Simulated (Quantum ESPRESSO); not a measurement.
# Bands by layer and vacuum level of monolayer Sc2CCl2, part 9 of 9

How far below the vacuum do the levels of monolayer Sc2CCl2 lie, and where along the normal do they sit?

Quantum ESPRESSO 7.5; DFT, PBEsol, plane waves, ultrasoft GBRV pseudopotentials, scalar-relativistic.

So far. Step 2 (The crystal that the slab is cut from): At this level the gap is 0.82 eV on the k-mesh of the self-consistent run, which can miss the band edges. Step 8 (Before relaxation: self-consistent run): For the gap on the k-mesh, step 4 gave 0.758 eV; this run, with another cell, gives 0.829 eV.

**11. Before relaxation: bands**

The bands are solved at chosen points on the fixed potential, and their plane-wave coefficients give each state's share by layer.

Input file bands.in:

```
&control
  calculation = 'bands'
  prefix = 'pes'
  outdir = './tmp'
  pseudo_dir = './pp'
  verbosity = 'high'
/
&system
  ibrav = 0
  nat = 5
  ntyp = 3
  ecutwfc = 40.0
  ecutrho = 200.0
  occupations = 'smearing'
  nbnd = 28
  smearing = 'fd'
  degauss = 0.00147
/
&electrons
  conv_thr = 3e-08
  mixing_beta = 0.3
  electron_maxstep = 120
  mixing_mode = 'local-TF'
  diago_full_acc = .true.
/
ATOMIC_SPECIES
Cl 35.4500 cl_pbesol_v1.4.uspp.F.UPF
Sc 44.9559 sc_pbesol_v1.uspp.F.UPF
C 12.0110 c_pbesol_v1.2.uspp.F.UPF
CELL_PARAMETERS angstrom
 3.443929292 0.000000000 0.000000000
 -1.721964646 2.982530256 0.000000000
 0.000000000 0.000000000 20.791038569
ATOMIC_POSITIONS crystal
Cl 0.333333333 0.666666667 0.639267660
Sc 0.666666667 0.333333333 0.559165816
C 0.000000000 0.000000000 0.500000000
Sc 0.333333333 0.666666667 0.440834184
Cl 0.666666667 0.333333333 0.360732340
K_POINTS crystal
48
 0.33333333 0.33333333 0.00000000 1
 0.31666667 0.31666667 0.00000000 1
 0.30000000 0.30000000 0.00000000 1
 0.28333333 0.28333333 0.00000000 1
 0.26666667 0.26666667 0.00000000 1
 0.25000000 0.25000000 0.00000000 1
 ! [... 40 more points ...]
 0.36666667 0.26666667 0.00000000 1
 0.35000000 0.30000000 0.00000000 1
```

The run is started by

```
OMP_NUM_THREADS=1 mpirun -n 4 pw.x -nk 4 -in bands.in > bands.out
```

Log:

```text
[banner, memory and clock lines left out]
Program PWSCF v.7.5 starts

          URL

     Atomic positions and unit cell read from directory:
     ./tmp/pes.save/

     Message from routine setup:
     using ibrav=0 with symmetry is DISCOURAGED, use correct ibrav instead

     G-vector sticks info

     bravais-lattice index     =            0
     lattice parameter (alat)  =       6.5081  a.u.
     unit-cell volume          =    1441.1589 (a.u.)^3
     number of atoms/cell      =            5
     number of atomic types    =            3
     number of electrons       =        40.00
     number of Kohn-Sham states=           28
     kinetic-energy cutoff     =      40.0000  Ry
     charge density cutoff     =     200.0000  Ry
     Exchange-correlation= SLA  PW   PSX  PSC
                           (   1   4  10   8   0   0   0)

     celldm(1)=   6.508083  celldm(2)=   0.000000  celldm(3)=   0.000000
     celldm(4)=   0.000000  celldm(5)=   0.000000  celldm(6)=   0.000000

     crystal axes: (cart. coord. in units of alat)
               a(1) = (   1.000000   0.000000   0.000000 )
               a(2) = (  -0.500000   0.866025   0.000000 )
               a(3) = (   0.000000   0.000000   6.037011 )

     reciprocal axes: (cart. coord. in units 2 pi/alat)
               b(1) = (  1.000000  0.577350 -0.000000 )
               b(2) = (  0.000000  1.154701  0.000000 )
               b(3) = (  0.000000 -0.000000  0.165645 )

     PseudoPot. # 1 for Cl read from file:
     ./pp/cl_pbesol_v1.4.uspp.F.UPF
     Pseudo is Ultrasoft + core correction, Zval =  7.0
     Generated by new atomic code, or converted to UPF format
     Using radial grid of  909 points,  6 beta functions with:
                l(1) =   0
                l(2) =   0
                l(3) =   1
                l(4) =   1
                l(5) =   2
                l(6) =   2
     Q(r) pseudized with  8 coefficients,  rinner =    1.300   1.300   1.300
                                                       1.300   1.300

     PseudoPot. # 2 for Sc read from file:
     ./pp/sc_pbesol_v1.uspp.F.UPF
     Pseudo is Ultrasoft + core correction, Zval = 11.0
     Generated by new atomic code, or converted to UPF format
     Using radial grid of  849 points,  6 beta functions with:
                l(1) =   0
                l(2) =   0
                l(3) =   1
                l(4) =   1
                l(5) =   2
                l(6) =   2
     Q(r) pseudized with  6 coefficients,  rinner =    1.200   1.200   1.200
                                                       1.200   1.200

     PseudoPot. # 3 for C  read from file:
     ./pp/c_pbesol_v1.2.uspp.F.UPF
     Pseudo is Ultrasoft + core correction, Zval =  4.0
     Generated by new atomic code, or converted to UPF format
     Using radial grid of  721 points,  4 beta functions with:
                l(1) =   0
                l(2) =   0
                l(3) =   1
                l(4) =   1
     Q(r) pseudized with  8 coefficients,  rinner =    1.100   1.100   1.100

     atomic species   valence    mass     pseudopotential
     Cl                7.00    35.45000     Cl( 1.00)
     Sc               11.00    44.95590     Sc( 1.00)
     C                 4.00    12.01100     C ( 1.00)

     12 Sym. Ops., with inversion, found

                                    s                        frac. trans.

      isym =  1     identity

 cryst.   s( 1) = (     1          0          0      )
                  (     0          1          0      )
                  (     0          0          1      )

 cart.    s( 1) = (  1.0000000  0.0000000  0.0000000 )
                  (  0.0000000  1.0000000  0.0000000 )
                  (  0.0000000  0.0000000  1.0000000 )

      isym =  2     180 deg rotation - cart. axis [1,0,0]

 cryst.   s( 2) = (     1          0          0      )
                  (    -1         -1          0      )
                  (     0          0         -1      )

 cart.    s( 2) = (  1.0000000  0.0000000  0.0000000 )
                  (  0.0000000 -1.0000000  0.0000000 )
                  (  0.0000000  0.0000000 -1.0000000 )

      isym =  3     120 deg rotation - cryst. axis [0,0,1]

 cryst.   s( 3) = (     0          1          0      )
                  (    -1         -1          0      )
                  (     0          0          1      )

 cart.    s( 3) = ( -0.5000000 -0.8660254  0.0000000 )
                  (  0.8660254 -0.5000000  0.0000000 )
                  (  0.0000000  0.0000000  1.0000000 )

      isym =  4     120 deg rotation - cryst. axis [0,0,-1]

 cryst.   s( 4) = (    -1         -1          0      )
                  (     1          0          0      )
                  (     0          0          1      )

 cart.    s( 4) = ( -0.5000000  0.8660254  0.0000000 )
                  ( -0.8660254 -0.5000000  0.0000000 )
                  (  0.0000000  0.0000000  1.0000000 )

      isym =  5     180 deg rotation - cryst. axis [0,1,0]

 cryst.   s( 5) = (    -1         -1          0      )
[...]
cart.    s( 5) = ( -0.5000000 -0.8660254  0.0000000 )
[...]
isym =  6     180 deg rotation - cryst. axis [1,1,0]

 cryst.   s( 6) = (     0          1          0      )
[...]
cart.    s( 6) = ( -0.5000000  0.8660254  0.0000000 )
[...]
isym =  7     inversion

 cryst.   s( 7) = (    -1          0          0      )
[...]
cart.    s( 7) = ( -1.0000000  0.0000000  0.0000000 )
[...]
isym =  8     inv. 180 deg rotation - cart. axis [1,0,0]

 cryst.   s( 8) = (    -1          0          0      )
[...]
cart.    s( 8) = ( -1.0000000  0.0000000  0.0000000 )
[...]
isym =  9     inv. 120 deg rotation - cryst. axis [0,0,1]

 cryst.   s( 9) = (     0         -1          0      )
[...]
cart.    s( 9) = (  0.5000000  0.8660254  0.0000000 )
[...]
isym = 10     inv. 120 deg rotation - cryst. axis [0,0,-1]

 cryst.   s(10) = (     1          1          0      )
[...]
cart.    s(10) = (  0.5000000 -0.8660254  0.0000000 )
[...]
isym = 11     inv. 180 deg rotation - cryst. axis [0,1,0]

 cryst.   s(11) = (     1          1          0      )
                  (     0         -1          0      )
                  (     0          0          1      )

 cart.    s(11) = (  0.5000000  0.8660254  0.0000000 )
                  (  0.8660254 -0.5000000  0.0000000 )
                  (  0.0000000  0.0000000  1.0000000 )

      isym = 12     inv. 180 deg rotation - cryst. axis [1,1,0]

 cryst.   s(12) = (     0         -1          0      )
[...]
k(   10) = (   0.1833333   0.3175426   0.0000000), wk =   0.0416667
        k(   11) = (   0.1666667   0.2886751   0.0000000), wk =   0.0416667
        k(   12) = (   0.1500000   0.2598076   0.0000000), wk =   0.0416667
        k(   13) = (   0.1333333   0.2309401   0.0000000), wk =   0.0416667
        k(   14) = (   0.1166667   0.2020726   0.0000000), wk =   0.0416667
        k(   15) = (   0.1000000   0.1732051   0.0000000), wk =   0.0416667
        k(   16) = (   0.0833333   0.1443376   0.0000000), wk =   0.0416667
[...]
cryst. coord.
[...]
k(   41) = (   0.4666667   0.0666667   0.0000000), wk =   0.0416667
        k(   42) = (   0.4500000   0.1000000   0.0000000), wk =   0.0416667
        k(   43) = (   0.4333333   0.1333333   0.0000000), wk =   0.0416667
        k(   44) = (   0.4166667   0.1666667   0.0000000), wk =   0.0416667
        k(   45) = (   0.4000000   0.2000000   0.0000000), wk =   0.0416667
        k(   46) = (   0.3833333   0.2333333   0.0000000), wk =   0.0416667
        k(   47) = (   0.3666667   0.2666667   0.0000000), wk =   0.0416667
        k(   48) = (   0.3500000   0.3000000   0.0000000), wk =   0.0416667

     Dense  grid:    68967 G-vectors     FFT dimensions: (  30,  30, 180)

     Smooth grid:    49173 G-vectors     FFT dimensions: (  27,  27, 160)

     Dynamical RAM for                 wfc:       2.63 MB

     Dynamical RAM for     wfc (w. buffer):       2.63 MB

     Dynamical RAM for           str. fact:       3.16 MB

     Dynamical RAM for           local pot:       0.00 MB

     Dynamical RAM for          nlocal pot:       7.52 MB

     Dynamical RAM for                qrad:       3.41 MB

     Dynamical RAM for          rho,v,vnew:       6.86 MB

     Dynamical RAM for           G-vectors:       4.32 MB

     Dynamical RAM for          h,s,v(r/c):       0.14 MB

     Dynamical RAM for          <psi|beta>:       0.03 MB

     Dynamical RAM for                 psi:       5.26 MB

     Dynamical RAM for                hpsi:       5.26 MB

     Dynamical RAM for                spsi:       5.26 MB

     Dynamical RAM for      wfcinit/wfcrot:       5.28 MB

     Dynamical RAM for           addusdens:      50.25 MB

     Check: negative core charge=   -0.000002

     The potential is recalculated from file :
     ./tmp/pes.save/charge-density

     negative rho (up, down):  3.102E-02 0.000E+00
     Starting wfcs are   38 randomized atomic wfcs

     Band Structure Calculation
     Davidson diagonalization with overlap

     Computing kpt #:     1  of    12 on this pool

     Computing kpt #:     2  of    12 on this pool

     Computing kpt #:     3  of    12 on this pool

     Computing kpt #:     4  of    12 on this pool

     Computing kpt #:     5  of    12 on this pool

     Computing kpt #:     6  of    12 on this pool

     Computing kpt #:     7  of    12 on this pool

     Computing kpt #:     8  of    12 on this pool

     Computing kpt #:     9  of    12 on this pool

     Computing kpt #:    10  of    12 on this pool

     Computing kpt #:    11  of    12 on this pool

     Computing kpt #:    12  of    12 on this pool

     ethr =  7.50E-11,  avg # of iterations = 52.6

     End of band structure calculation

          k = 0.3333 0.5774 0.0000 (  6114 PWs)   bands (ev):

   -48.4788 -48.4788 -27.3572 -27.3572 -27.3513 -27.2303 -27.1718 -27.1718
   -15.1503 -15.1503  -8.0327  -4.6545  -4.6476  -4.4517  -4.4517  -3.7991
    -3.7991  -1.8380  -1.8380  -0.8852   2.6058   2.9080   2.9080   3.9604
     4.0093   4.0093   5.1114   5.4105

          k = 0.3167 0.5485 0.0000 (  6130 PWs)   bands (ev):

   -48.4803 -48.4774 -27.3662 -27.3582 -27.3411 -27.2287 -27.1770 -27.1666
   -15.1530 -15.1528  -8.0374  -4.7046  -4.6979  -4.3948  -4.3732  -3.8136
    -3.7938  -1.9003  -1.7595  -0.8896   2.5455   2.7393   3.1372   3.9367
     3.9458   4.1018   5.1200   5.3272

          k = 0.3000 0.5196 0.0000 (  6150 PWs)   bands (ev):

   -48.4822 -48.4763 -27.3751 -27.3600 -27.3285 -27.2241 -27.1825 -27.1612
   -15.1614 -15.1610  -8.0528  -4.7743  -4.7674  -4.2767  -4.2443  -3.8389
    -3.7970  -1.9392  -1.6717  -0.9030   2.4549   2.5739   3.3906   3.8776
     3.9132   4.2049   5.1448   5.2207

          k = 0.2833 0.4907 0.0000 (  6146 PWs)   bands (ev):

   -48.4843 -48.4753 -27.3815 -27.3616 -27.3165 -27.2171 -27.1877 -27.1558
   -15.1759 -15.1756  -8.0801  -4.8225  -4.8099  -4.1418  -4.1060  -3.8742
    -3.8083  -1.9539  -1.5767  -0.9250   2.3691   2.4151   3.6206   3.8071
     3.8988   4.2980   5.0910   5.1862

          k = 0.2667 0.4619 0.0000 (  6145 PWs)   bands (ev):

   -48.4867 -48.4745 -27.3853 -27.3619 -27.3054 -27.2084 -27.1923 -27.1507
   -15.1970 -15.1968  -8.1196  -4.8416  -4.8165  -4.0052  -3.9718  -3.9112
    -3.8227  -1.9452  -1.4767  -0.9542   2.2655   2.2945   3.7315   3.8115
     3.8933   4.3657   4.9424   5.2435

          k = 0.2500 0.4330 0.0000 (  6145 PWs)   bands (ev):

   -48.4894 -48.4740 -27.3865 -27.3602 -27.2956 -27.1987 -27.1954 -27.1461
[...]
3.9352   4.3926   4.7777   5.3190

          k = 0.2333 0.4041 0.0000 (  6135 PWs)   bands (ev):

[...]
3.9911   4.3700   4.6028   5.3674

          k = 0.2167 0.3753 0.0000 (  6141 PWs)   bands (ev):

[...]
3.9791   4.3012   4.4260   5.3342

          k = 0.2000 0.3464 0.0000 (  6151 PWs)   bands (ev):

[...]
3.9068   4.2012   4.2588   5.2930

          k = 0.1833 0.3175 0.0000 (  6163 PWs)   bands (ev):

[...]
3.8697   4.0914   4.1113   5.2311

          k = 0.1667 0.2887 0.0000 (  6175 PWs)   bands (ev):

[...]
3.8138   3.9844   3.9983   5.1385

          k = 0.1500 0.2598 0.0000 (  6169 PWs)   bands (ev):

[...]
3.7240   3.8732   3.9346   5.0126

          k = 0.1333 0.2309 0.0000 (  6189 PWs)   bands (ev):

[...]
3.6248   3.7760   3.8845   4.8564

          k = 0.1167 0.2021 0.0000 (  6185 PWs)   bands (ev):

[...]
3.5368   3.6946   3.8354   4.6764

          k = 0.1000 0.1732 0.0000 (  6185 PWs)   bands (ev):

[...]
3.4950   3.6317   3.7840   4.4805

          k = 0.0833 0.1443 0.0000 (  6191 PWs)   bands (ev):

[...]
3.4972   3.5884   3.7313   4.2783

[...]
k = 0.4667 0.3464 0.0000 (  6136 PWs)   bands (ev):

[...]
4.3031   4.3044   4.4767   5.0687

          k = 0.4500 0.3753 0.0000 (  6110 PWs)   bands (ev):

[...]
4.3063   4.3195   4.4933   5.1349

          k = 0.4333 0.4041 0.0000 (  6136 PWs)   bands (ev):

[...]
4.2896   4.2907   4.5750   5.1964

          k = 0.4167 0.4330 0.0000 (  6132 PWs)   bands (ev):

[...]
4.2390   4.2579   4.7058   5.2288

          k = 0.4000 0.4619 0.0000 (  6156 PWs)   bands (ev):

[...]
4.1809   4.2168   4.8638   5.2192

          k = 0.3833 0.4907 0.0000 (  6156 PWs)   bands (ev):

[...]
-15.1682 -15.1674  -8.0634  -4.9407  -4.8711  -4.0845  -4.0520  -3.8566
    -3.7967  -2.0095  -1.5349  -0.9153   1.9337   3.0974   3.3946   3.7583
     4.1229   4.1705   5.0300   5.1834

          k = 0.3667 0.5196 0.0000 (  6132 PWs)   bands (ev):

   -48.4817 -48.4765 -27.3796 -27.3603 -27.3254 -27.2253 -27.1793 -27.1633
   -15.1591 -15.1585  -8.0477  -4.8286  -4.7872  -4.2476  -4.2192  -3.8326
    -3.7946  -1.9630  -1.6525  -0.8998   2.2113   2.9733   3.2403   3.8205
     4.0685   4.1208   5.1459   5.1865

          k = 0.3500 0.5485 0.0000 (  6138 PWs)   bands (ev):

   -48.4802 -48.4775 -27.3674 -27.3579 -27.3404 -27.2288 -27.1763 -27.1672
   -15.1527 -15.1525  -8.0368  -4.7176  -4.7001  -4.3872  -4.3682  -3.8125
    -3.7938  -1.9060  -1.7545  -0.8892   2.4735   2.8728   3.0764   3.8978
     4.0209   4.0674   5.1202   5.3174

     XML data file, pseudopotentials, collected wavefunctions

                                        0.00s GPU  (     767 calls)
```

It took 54 s on 4 MPI ranks of Intel Xeon Platinum 8259CL at 2.50GHz (Skylake/Cascade Lake), shared host; 3.6 min of CPU time.

A(k,E), total over k along the path and E. Zero: valence-band maximum.

Values in eV⁻¹, 12 rows by 16 columns, each cell a mean:
```
1.6 1.3 1.3 2.4 3.6 3.8 4.5 4.1 3.3 3.7 3.4 2.3 1.4 1.9 2.6 2.0
1.7 1.9 1.6 1.2 1.5 2.6 2.9 2.8 2.1 0.9 0.2 0.1 0.1 0.1 0.4 1.3
0.1 0.1 0.5 1.0 0.8 0.4 0.3 0.3 0.9 1.0 0.4 0.1 0.1 0.5 0.8 0.1
0.1 0.1 0.1 0.1 0.1 0.1 0.2 0.2 0.1 0.2 0.7 1.0 1.0 0.6 0.1 0.1
0.8 0.7 0.6 1.0 1.4 2.0 2.0 2.0 1.7 1.2 1.2 1.3 1.5 1.2 0.8 0.8
1.8 1.9 2.3 2.0 1.6 1.1 1.1 1.1 1.3 1.9 1.8 1.1 0.7 1.0 1.5 1.7
0.5 0.6 0.3 0.3 1.2 2.3 3.4 3.0 1.7 1.0 0.5 0.9 1.1 1.0 0.9 0.6
1.6 1.6 2.2 2.3 2.7 1.8 0.7 1.2 2.4 2.1 1.9 2.2 2.5 2.6 2.0 1.6
4.0 3.5 3.5 3.5 2.2 1.6 1.1 1.3 1.8 3.0 3.4 1.9 1.5 1.4 2.3 3.8
0.6 1.0 0.4 0.1 0.1 0.4 0.8 0.6 0.2 0.1 0.5 1.8 1.9 1.9 1.8 0.7
0.1 0.1 0.0 0.0 0.0 0.0 0.0 0.0 0.0 0.0 0.0 0.1 0.1 0.1 0.1 0.1
0.0 0.0 0.0 0.0 0.0 0.0 0.0 0.0 0.0 0.0 0.0 0.0 0.0 0.0 0.0 0.0
```
Columns: k along the path (Å⁻¹) from 0 to 2.88; rows upwards: E (eV) from -7.27 to 4.04.

Peaks of A(k,E) at the labelled points: for each region the eleven nearest the zero at most, each over 6 % of that point's highest, and the highest may be left out; weight and spread sum the levels within three half widths or 0.3 eV, so near peaks share levels. Peaks of the spectral function, the first 40 of 66 rows:

```
point  weight on  E (eV)  A (1/eV)  weight near the peak  rms spread of levels (eV)
    K      total   -4.31     9.145                     4                        0.1
    K      total   -4.11     9.146                     4                        0.1
    K      total   -3.47     8.068                     2                          0
    K      total   -1.49     7.903                     2                          0
    K      total   -0.55     4.053                     1                          0
    K      total    2.95     4.553                     3                      0.142
    K      total    3.25     8.275                     2                          0
    K        top   -4.31     4.488                 1.951                        0.1
    K        top   -4.11     4.425                 1.951                        0.1
    K        top   -3.47     3.881                 0.964                          0
    K        top   -1.49     0.537                 0.132                          0
    K        top   -0.55     0.623                 0.153                          0
    K        top    2.95     1.454                 0.816                      0.148
    K        top    3.25     2.043                 0.487                          0
    K     middle   -1.49      6.83                 1.736                          0
    K     middle   -0.55     2.807                 0.693                          0
    K     middle    2.95     1.646                 1.368                      0.131
    K     middle    3.25     4.191                 1.027                          0
    Γ      total   -4.57     4.016                     1                          0
    Γ      total   -3.65      4.05                     1                          0
    Γ      total   -2.45     9.384                     4                      0.089
    Γ      total   -2.29     9.357                     4                      0.089
    Γ      total   -0.89     4.075                     1                          0
    Γ      total   -0.01      7.95                     2                          0
    Γ      total    2.43     8.266                     3                      0.137
    Γ      total    2.73     4.626                     3                      0.137
    Γ      total    3.89     16.25                     5                      0.041
    Γ        top   -4.57     1.708                 0.425                          0
    Γ        top   -3.65     1.875                 0.464                          0
    Γ        top   -2.45     4.317                 1.895                      0.089
    Γ        top   -2.29     4.547                 1.895                      0.089
    Γ        top   -0.89     1.026                  0.25                          0
    Γ        top   -0.01     1.196                 0.298                          0
    Γ        top    2.43     2.118                 0.815                      0.141
    Γ        top    2.73     1.393                 0.815                      0.141
    Γ        top    3.89     5.179                 1.593                      0.041
    Γ     middle   -4.57     0.599                  0.15                          0
    Γ     middle   -2.45      0.75                 0.209                      0.061
    Γ     middle   -0.89     2.024                 0.499                          0
    Γ     middle   -0.01     5.558                 1.405                          0
```

Levels are drawn here with a half width of 0.08 eV, so heights of A(k,E) don't compare between steps with other widths.

**12. What came out**

- ionisation potential: 5.88 eV
- electron affinity (Kohn–Sham): 5.12 eV

**Reading.** The valence top of monolayer Sc2CCl2 lies 5.88 eV below the vacuum and the lowest empty level 5.12 eV. The gap on the path is indirect, from Γ to M. At 21.2 eV the valence spectrum has its highest listed peaks within 10.8 eV at 0.8 eV (mixed, C 2p leading) and 3.7 eV (Cl 3p). At 1486.7 eV the valence spectrum has its highest listed peak within 13 eV at 3.7 eV (Cl 3p), and the deeper Sc 3p line at 26.7 eV is higher still (without the spin–orbit splitting that a measurement shows). The shell named is the one with most of the intensity, cross sections included, not always the one with most states there. In the main run, from 1486.7 eV towards hard X-rays the Cl 3s share grows by 16 points, as its cross section falls more slowly with photon energy than those of the shells it gains on. With the starting cell and positions, the gap moves from 0.76 to 0.83 eV. The structure comes from a computed Materials Project entry, not from a measurement. The affinity uses the Kohn–Sham gap, which is too small, so the true affinity is lower and the true ionisation potential usually higher.

[Logs are printed without paths, hosts, clocks, repeated set-up lines and the standing remarks that a program may print on its own settings, such as how far it seeks lower states.]

[Hosts, paths, dates, database ids (printed as entryN), source tags and the programs' standing remarks are cut or masked in the printed files.]

[Maps of the electrostatic potential energy from the unnamed code leave out the sawtooth potential of an applied field or a dipole correction, so their vacuum need not be flat; work functions include it.]
